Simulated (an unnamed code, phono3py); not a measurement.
# CaO (Lime, Fm-3m): thermal conductivity with phono3py, part 2 of 5

The second- and third-order constants of CaO (Lime) come from an earlier supercell run; what does phono3py make of them?

Experimental results on record:
- thermal conductivity 27 W/m/K near room temperature (given in “Combining the AFLOW GIBBS and Elastic Libraries to efficiently and robustly screen thermo-mechanical properties of solids”, 2017, arXiv:1611.05714)
- thermal conductivity 27 W/m/K near room temperature (given in “Predicting the lattice thermal conductivity of solids by solving the Boltzmann transport equation: AFLOW - AAPL an automated, accurate and efficient framework”, 2017, arXiv:1611.05481)

phono3py 4.10.0; DFT LDA, scalar-relativistic, plane waves, PAW; phono3py on the unnamed code's force constants.

So far, κ at 300 K (W/m/K): step 2 (relaxation-time solution) 36.8; step 4 (isotopes none) 39.3; step 5 (q-mesh of the transport sums 5×5×5) 31.0.

## Step 6: Another q-mesh, third order supercell 3×3×3, supercell 6×6×6 (run 2)

The q-mesh of the transport sums changes, with the same scattering terms.

phono3py.yaml

```yaml
phono3py:
  version: "4.10.0"
  frequency_unit_conversion_factor: 15.633302
  symmetry_tolerance: 1.00000e-05

physical_unit:
  atomic_mass: "AMU"
  length: "angstrom"

space_group:
  type: "Fm-3m"
  number: 225
  Hall_symbol: "-F 4 2 3"

primitive_matrix:
- [  1.000000000000000,  0.000000000000000,  0.000000000000000 ]
- [  0.000000000000000,  1.000000000000000,  0.000000000000000 ]
- [  0.000000000000000,  0.000000000000000,  1.000000000000000 ]

supercell_matrix:
- [   3,   0,   0 ]
- [   0,   3,   0 ]
- [   0,   0,   3 ]

# [primitive_cell block left out]
unit_cell:
  lattice:
  - [     0.000000000000000,     2.353950934400000,     2.353950934400000 ] # a
  - [     2.353950934400000,     0.000000000000000,     2.353950934400000 ] # b
  - [     2.353950934400000,     2.353950934400000,     0.000000000000000 ] # c
  points:
  - symbol: Ca # 1
    coordinates: [  0.000000000000000,  0.000000000000000,  0.000000000000000 ]
    mass: 40.078000
    reduced_to: 1
  - symbol: O # 2
    coordinates: [  0.500000000000000,  0.500000000000000,  0.500000000000000 ]
    mass: 15.999000
    reduced_to: 2

# [supercell block left out]
phonon_supercell_matrix:
- [   6,   0,   0 ]
- [   0,   6,   0 ]
- [   0,   0,   6 ]

# [phonon_primitive_cell block left out]
# [phonon_supercell block left out]
nac:
  born_effective_charge:
  - # 1 (Ca)
    - [  2.375074346183468,  0.000000000000000,  0.000000000000000 ]
    - [  0.000000000000000,  2.375074346183468,  0.000000000000000 ]
    - [  0.000000000000000,  0.000000000000000,  2.375074346183468 ]
  - # 2 (O)
    - [ -2.375074346183468,  0.000000000000000,  0.000000000000000 ]
    - [  0.000000000000000, -2.375074346183468,  0.000000000000000 ]
    - [  0.000000000000000,  0.000000000000000, -2.375074346183468 ]
  dielectric_constant:
    - [  3.870107871076391,  0.000000000000000,  0.000000000000000 ]
    - [  0.000000000000000,  3.870107871076392,  0.000000000000000 ]
    - [  0.000000000000000,  0.000000000000000,  3.870107871076392 ]
  unit_conversion_factor: 14.399645
```

The run is started by

```sh
$ phono3py phono3py.yaml --mesh 7 7 7 --br --isotope --ts 100 300 600
```

Output:

```text
[banner, memory and clock lines left out]
Rust backend (phonors) using rayon (4 threads).
Running in phono3py.load mode.
Spglib version 2.8.0
----------------------------- General settings -----------------------------
Run mode: conductivity-RTA
HDF5 data compression filter: gzip
Crystal structure was read from "phono3py.yaml".
Supercell (dim): [3 3 3]
Phonon supercell (dim-fc2): [6 6 6]
Primitive matrix:
  [1. 0. 0.]
  [0. 1. 0.]
  [0. 0. 1.]
Spacegroup: Fm-3m (225)
Use -v option to watch primitive cell, unit cell, and supercell structures.
[...]
10.767   (   5.181  -15.904   -0.000)   16.727
  11.705   ( -29.613   13.515   -0.000)   32.551
=================== End of collection of collisions ===================
----------- Thermal conductivity (W/m-k) with tetrahedron method -----------
#  T(K)        xx         yy         zz         yz         xz         xy
  100.0      86.831     86.831     86.831      0.000      0.000     -0.000
  300.0      29.520     29.520     29.520      0.000      0.000     -0.000
  600.0      15.358     15.358     15.358      0.000      0.000     -0.000

Thermal conductivity related properties were written into
"kappa-m777.hdf5".
Summary of calculation was written in "phono3py.yaml".
```

It took 3.9 s on 4 threads of Arm Neoverse V1, shared host; peak memory 0.35 GiB; 4.4 s of CPU time.

This mesh is too coarse for the transport sums: κ at 300 K comes out at 29.5 against 36.8 W/(m K) in the base run.

## Step 7: Another q-mesh, third order supercell 3×3×3, supercell 6×6×6 (run 3)

The q-mesh of the transport sums changes, with the same scattering terms.

phono3py.yaml is that of step 6.

The run is started by

```sh
$ phono3py phono3py.yaml --mesh 11 11 11 --br --isotope --ts 100 300 600
```

Output:

```text
[banner, memory and clock lines left out]
Rust backend (phonors) using rayon (4 threads).
Running in phono3py.load mode.
Spglib version 2.8.0
----------------------------- General settings -----------------------------
Run mode: conductivity-RTA
HDF5 data compression filter: gzip
Crystal structure was read from "phono3py.yaml".
Supercell (dim): [3 3 3]
Phonon supercell (dim-fc2): [6 6 6]
Primitive matrix:
  [1. 0. 0.]
  [0. 1. 0.]
  [0. 0. 1.]
Spacegroup: Fm-3m (225)
Use -v option to watch primitive cell, unit cell, and supercell structures.
[...]
10.724   (   3.271  -16.721   -0.000)   17.038
  11.456   ( -26.501    9.397   -0.000)   28.118
=================== End of collection of collisions ===================
----------- Thermal conductivity (W/m-k) with tetrahedron method -----------
#  T(K)        xx         yy         zz         yz         xz         xy
  100.0     119.524    119.524    119.524      0.000     -0.000     -0.000
  300.0      33.614     33.614     33.614      0.000     -0.000     -0.000
  600.0      17.075     17.075     17.075      0.000     -0.000     -0.000

Thermal conductivity related properties were written into
"kappa-m111111.hdf5".
Summary of calculation was written in "phono3py.yaml".
```

Wall time 5.8 s (4 threads); peak memory 0.35 GiB; 11 s of CPU time.

κ at 300 K goes from 36.8 in the base run to 33.6 W/(m K).

## Step 8: Another q-mesh, third order supercell 3×3×3, supercell 6×6×6 (run 4)

The q-mesh of the transport sums changes, with the same scattering terms.

phono3py.yaml is that of step 7.

The run is started by

```sh
$ phono3py phono3py.yaml --mesh 15 15 15 --br --isotope --ts 100 300 600
```

Output:

```text
[banner, memory and clock lines left out]
Rust backend (phonors) using rayon (4 threads).
Running in phono3py.load mode.
Spglib version 2.8.0
----------------------------- General settings -----------------------------
Run mode: conductivity-RTA
HDF5 data compression filter: gzip
Crystal structure was read from "phono3py.yaml".
Supercell (dim): [3 3 3]
Phonon supercell (dim-fc2): [6 6 6]
Primitive matrix:
  [1. 0. 0.]
  [0. 1. 0.]
  [0. 0. 1.]
Spacegroup: Fm-3m (225)
Use -v option to watch primitive cell, unit cell, and supercell structures.
[...]
10.695   (   2.371  -16.993   -0.000)   17.157
  11.348   ( -23.560    7.139   -0.000)   24.618
=================== End of collection of collisions ===================
----------- Thermal conductivity (W/m-k) with tetrahedron method -----------
#  T(K)        xx         yy         zz         yz         xz         xy
  100.0     139.086    139.086    139.086      0.000      0.000     -0.000
  300.0      35.999     35.999     35.999      0.000      0.000     -0.000
  600.0      18.096     18.096     18.096      0.000      0.000     -0.000

Thermal conductivity related properties were written into
"kappa-m151515.hdf5".
Summary of calculation was written in "phono3py.yaml".
```

Run time: 16 s. Hardware: 4 threads; peak memory 0.35 GiB; 50 s of CPU time.

κ at 300 K goes from 36.8 in the base run to 36 W/(m K).

## Step 9: Another q-mesh, third order supercell 3×3×3, supercell 6×6×6 (run 5)

The q-mesh of the transport sums changes, with the same scattering terms.

phono3py.yaml is that of step 8.

The run is started by

```sh
$ phono3py phono3py.yaml --mesh 21 21 21 --br --isotope --ts 100 300 600
```

Output:

```text
[banner, memory and clock lines left out]
Rust backend (phonors) using rayon (4 threads).
Running in phono3py.load mode.
Spglib version 2.8.0
----------------------------- General settings -----------------------------
Run mode: conductivity-RTA
HDF5 data compression filter: gzip
Crystal structure was read from "phono3py.yaml".
Supercell (dim): [3 3 3]
Phonon supercell (dim-fc2): [6 6 6]
Primitive matrix:
  [1. 0. 0.]
  [0. 1. 0.]
  [0. 0. 1.]
Spacegroup: Fm-3m (225)
Use -v option to watch primitive cell, unit cell, and supercell structures.
[...]
10.567   (   0.000  -13.469   17.442)   22.037
  11.301   (   0.000   -0.747  -23.518)   23.530
=================== End of collection of collisions ===================
----------- Thermal conductivity (W/m-k) with tetrahedron method -----------
#  T(K)        xx         yy         zz         yz         xz         xy
  100.0     149.506    149.506    149.506      0.000      0.000     -0.000
  300.0      36.752     36.752     36.752      0.000      0.000     -0.000
  600.0      18.388     18.388     18.388      0.000      0.000     -0.000

Thermal conductivity related properties were written into
"kappa-m212121.hdf5".
Summary of calculation was written in "phono3py.yaml".
```

Run time: 88 s. Hardware: 4 threads; peak memory 0.35 GiB; 5.5 min of CPU time.

W/m/K. Kappa, by row:

| T (K) | xx | yy | zz | yz | xz | xy |
| --- | --- | --- | --- | --- | --- | --- |
| 100 | 149.5 | 149.5 | 149.5 | 0 | 0 | 0 |
| 300 | 36.75 | 36.75 | 36.75 | 0 | 0 | 0 |
| 600 | 18.39 | 18.39 | 18.39 | 0 | 0 | 0 |

κ at 300 K goes from 36.8 in the base run to 36.8 W/(m K).

## Step 10: Another q-mesh, third order supercell 3×3×3, supercell 6×6×6 (run 6)

The q-mesh of the transport sums changes, with the same scattering terms.

phono3py.yaml is that of step 9.

The run is started by

```sh
$ phono3py phono3py.yaml --mesh 27 27 27 --br --isotope --ts 100 300 600
```

Output:

```text
[banner, memory and clock lines left out]
Rust backend (phonors) using rayon (4 threads).
Running in phono3py.load mode.
Spglib version 2.8.0
----------------------------- General settings -----------------------------
Run mode: conductivity-RTA
HDF5 data compression filter: gzip
Crystal structure was read from "phono3py.yaml".
Supercell (dim): [3 3 3]
Phonon supercell (dim-fc2): [6 6 6]
Primitive matrix:
  [1. 0. 0.]
  [0. 1. 0.]
  [0. 0. 1.]
Spacegroup: Fm-3m (225)
Use -v option to watch primitive cell, unit cell, and supercell structures.
[...]
10.652   (   1.288  -17.220   -0.000)   17.268
  11.235   ( -17.088    3.908   -0.000)   17.529
=================== End of collection of collisions ===================
----------- Thermal conductivity (W/m-k) with tetrahedron method -----------
#  T(K)        xx         yy         zz         yz         xz         xy
  100.0     150.078    150.078    150.078      0.000      0.000     -0.000
  300.0      36.654     36.654     36.654      0.000      0.000     -0.000
  600.0      18.330     18.330     18.330      0.000      0.000     -0.000

Thermal conductivity related properties were written into
"kappa-m272727.hdf5".
Summary of calculation was written in "phono3py.yaml".
```

It took 6.1 min on 4 threads; peak memory 0.35 GiB.

W/m/K. Kappa, by row:

| T (K) | xx | yy | zz | yz | xz | xy |
| --- | --- | --- | --- | --- | --- | --- |
| 100 | 150.1 | 150.1 | 150.1 | 0 | 0 | 0 |
| 300 | 36.65 | 36.65 | 36.65 | 0 | 0 | 0 |
| 600 | 18.33 | 18.33 | 18.33 | 0 | 0 | 0 |

κ at 300 K goes from 36.8 in the base run to 36.6 W/(m K).

## Step 11: Mesh convergence

This step: DFT LDA, scalar-relativistic, plane waves, PAW (phono3py 4.10.0).

Series, by row:

| mesh points along each axis | kappa at 100 K (W/m/K) | kappa at 300 K (W/m/K) | kappa at 600 K (W/m/K) | seconds |
| --- | --- | --- | --- | --- |
| 5 | 72.72 | 30.96 | 16.31 | 3.7 |
| 7 | 86.83 | 29.52 | 15.36 | 3.89 |
| 11 | 119.5 | 33.61 | 17.08 | 5.8 |
| 15 | 139.1 | 36 | 18.1 | 15.86 |
| 21 | 149.5 | 36.75 | 18.39 | 87.65 |
| 27 | 150.1 | 36.65 | 18.33 | 368.5 |

## Step 12: Boundary scattering, third order supercell 3×3×3, supercell 6×6×6

A boundary term v/L is added to each rate, a simple model of grains or a thin sample.

This step: DFT LDA, scalar-relativistic, plane waves, PAW; phono3py on the unnamed code's force constants (phono3py 4.10.0).

phono3py.yaml is that of step 10.

The run is started by

```sh
$ phono3py phono3py.yaml --mesh 23 23 23 --br --isotope --boundary-mfp 0.01 --ts 100 150 200 300 400 500 600 800
```

Output:

```text
[banner, memory and clock lines left out]
Rust backend (phonors) using rayon (4 threads).
Running in phono3py.load mode.
Spglib version 2.8.0
----------------------------- General settings -----------------------------
Run mode: conductivity-RTA
HDF5 data compression filter: gzip
Crystal structure was read from "phono3py.yaml".
Supercell (dim): [3 3 3]
Phonon supercell (dim-fc2): [6 6 6]
Primitive matrix:
  [1. 0. 0.]
  [0. 1. 0.]
  [0. 0. 1.]
Spacegroup: Fm-3m (225)
Use -v option to watch primitive cell, unit cell, and supercell structures.
NAC parameters were read from "phono3py.yaml".
fc3 was read from "fc3.hdf5".
fc2 was read from "fc2.hdf5".
----------------------------- Force constants ------------------------------
Max drift of fc3: -0.00000000 (xyx) -0.00000000 (xyx) -0.00000000 (xxy)
Max drift of fc2: -0.00000000 (zz) -0.00000000 (zz)
--------------------------- Calculation settings ---------------------------
Non-analytical term correction (NAC): True
NAC unit conversion factor:  14.39964
BZ integration: Tetrahedron-method
Temperature:  100.0  150.0  200.0  300.0  400.0 ... 800.0
Cutoff frequency: 0.01
Mesh sampling: [ 23 23 23 ]
Generating grid system ... [ 23 23 23 ]
fc3-r2q-transformation over three atoms: True
--------------------------- Phonon calculations ----------------------------
  PRB 50, 13035(R) (1994), PRB 55, 10355 (1997)
  G-cutoff distance: 1.40, Number of G-points: 307, Lambda: 0.29
Running harmonic phonon calculations...
-------------------- Lattice thermal conductivity (RTA) --------------------
Running heat capacity calculations...
Running velocity calculations...
Running isotope scattering calculations with tetrahedron method...
======================= Grid point 0 (1/364) =======================
q-point: ( 0.00  0.00  0.00)
Boundary mean free path (micrometer): 0.01000
Mass variance parameters: 2.98e-04 3.36e-05
Number of triplets: 364
Frequency     group velocity (x, y, z)     |gv|
  -0.000   (   0.000    0.000    0.000)    0.000
  -0.000   (   0.000    0.000    0.000)    0.000
   0.000   (   0.000    0.000    0.000)    0.000
   8.697   (   0.000    0.000    0.000)    0.000
   8.697   (   0.000    0.000    0.000)    0.000
   8.697   (   0.000    0.000    0.000)    0.000
======================= Grid point 1 (2/364) =======================
q-point: ( 0.04  0.00  0.00)
Boundary mean free path (micrometer): 0.01000
Mass variance parameters: 2.98e-04 3.36e-05
Number of triplets: 1156
Frequency     group velocity (x, y, z)     |gv|
   0.807   ( -28.930   28.930   28.930)   50.108
   0.807   ( -28.930   28.930   28.930)   50.108
   1.306   ( -46.945   46.945   46.945)   81.312
   8.716   (  -1.425    1.425    1.425)    2.469
   8.716   (  -1.425    1.425    1.425)    2.469
  17.054   (   1.841   -1.841   -1.841)    3.188
[361 grid points left out]
======================= Grid point 2943 (364/364) =======================
q-point: (-0.26  0.48  0.22)
Boundary mean free path (micrometer): 0.01000
Mass variance parameters: 2.98e-04 3.36e-05
Number of triplets: 3180
Frequency     group velocity (x, y, z)     |gv|
   7.425   (  18.147    4.850    0.000)   18.784
   8.259   ( -18.829   19.884    0.000)   27.384
   8.351   (   2.359  -20.843   -0.000)   20.976
  10.439   (  13.397   15.465    0.000)   20.461
  10.662   (   1.521  -17.180   -0.000)   17.248
  11.257   ( -18.897    4.655   -0.000)   19.462
=================== End of collection of collisions ===================
----------- Thermal conductivity (W/m-k) with tetrahedron method -----------
#  T(K)        xx         yy         zz         yz         xz         xy
  100.0       6.375      6.375      6.375      0.000      0.000     -0.000
  150.0       8.671      8.671      8.671      0.000      0.000     -0.000
  200.0       9.296      9.296      9.296      0.000      0.000     -0.000
  300.0       8.962      8.962      8.962      0.000      0.000     -0.000
  400.0       8.208      8.208      8.208      0.000      0.000     -0.000
  500.0       7.488      7.488      7.488      0.000      0.000     -0.000
  600.0       6.865      6.865      6.865      0.000      0.000     -0.000
  800.0       5.884      5.884      5.884      0.000      0.000     -0.000

Thermal conductivity related properties were written into
"kappa-m232323.hdf5".
Summary of calculation was written in "phono3py.yaml".
```

Wall time 2.4 min (4 threads); peak memory 0.35 GiB; 9.2 min of CPU time.

Numbers from this step:

* κ at 300 K: 8.962 W/m/K
* κ xx, yy, zz at 300 K: 8.962, 8.962, 8.962 W/m/K

W/m/K. Kappa, by row:

| T (K) | xx | yy | zz | yz | xz | xy |
| --- | --- | --- | --- | --- | --- | --- |
| 100 | 6.375 | 6.375 | 6.375 | 0 | 0 | 0 |
| 150 | 8.671 | 8.671 | 8.671 | 0 | 0 | 0 |
| 200 | 9.296 | 9.296 | 9.296 | 0 | 0 | 0 |
| 300 | 8.962 | 8.962 | 8.962 | 0 | 0 | 0 |
| 400 | 8.208 | 8.208 | 8.208 | 0 | 0 | 0 |
| 500 | 7.488 | 7.488 | 7.488 | 0 | 0 | 0 |
| 600 | 6.865 | 6.865 | 6.865 | 0 | 0 | 0 |
| 800 | 5.884 | 5.884 | 5.884 | 0 | 0 | 0 |

κ at 300 K goes from 36.8 in the base run to 8.96 W/(m K).

## Step 13: Boundary scattering, third order supercell 3×3×3, supercell 6×6×6 (run 2)

A boundary term v/L is added to each rate, a simple model of grains or a thin sample.

phono3py.yaml is that of step 12.

The run is started by

```sh
$ phono3py phono3py.yaml --mesh 23 23 23 --br --isotope --boundary-mfp 0.03 --ts 100 150 200 300 400 500 600 800
```

Output:

```text
[banner, memory and clock lines left out]
Rust backend (phonors) using rayon (4 threads).
Running in phono3py.load mode.
Spglib version 2.8.0
----------------------------- General settings -----------------------------
Run mode: conductivity-RTA
HDF5 data compression filter: gzip
Crystal structure was read from "phono3py.yaml".
Supercell (dim): [3 3 3]
Phonon supercell (dim-fc2): [6 6 6]
Primitive matrix:
  [1. 0. 0.]
  [0. 1. 0.]
  [0. 0. 1.]
Spacegroup: Fm-3m (225)
Use -v option to watch primitive cell, unit cell, and supercell structures.
[...]
----------- Thermal conductivity (W/m-k) with tetrahedron method -----------
#  T(K)        xx         yy         zz         yz         xz         xy
  100.0      15.030     15.030     15.030      0.000      0.000     -0.000
  150.0      17.839     17.839     17.839      0.000      0.000     -0.000
  200.0      17.529     17.529     17.529      0.000      0.000     -0.000
[...]
600.0      10.193     10.193     10.193      0.000      0.000     -0.000
  800.0       8.330      8.330      8.330      0.000      0.000     -0.000

Thermal conductivity related properties were written into
"kappa-m232323.hdf5".
Summary of calculation was written in "phono3py.yaml".
```

It took 2.4 min on 4 threads; peak memory 0.35 GiB.

This step gave:

```
κ at 300 K            : 15.25 W/m/K
κ xx, yy, zz at 300 K : 15.25, 15.25, 15.25 W/m/K
```

κ at 300 K goes from 36.8 in the base run to 15.2 W/(m K).

(Part 2 of 5 ends here.)

[Logs are printed without paths, hosts, clocks, repeated set-up lines and the standing remarks that a program may print on its own settings, such as how far it seeks lower states.]

[Hosts, paths, dates, database ids (printed as entryN), source tags and the programs' standing remarks are cut or masked in the printed files.]

[A step with changed settings may run another functional than the one named; its input shows which.]
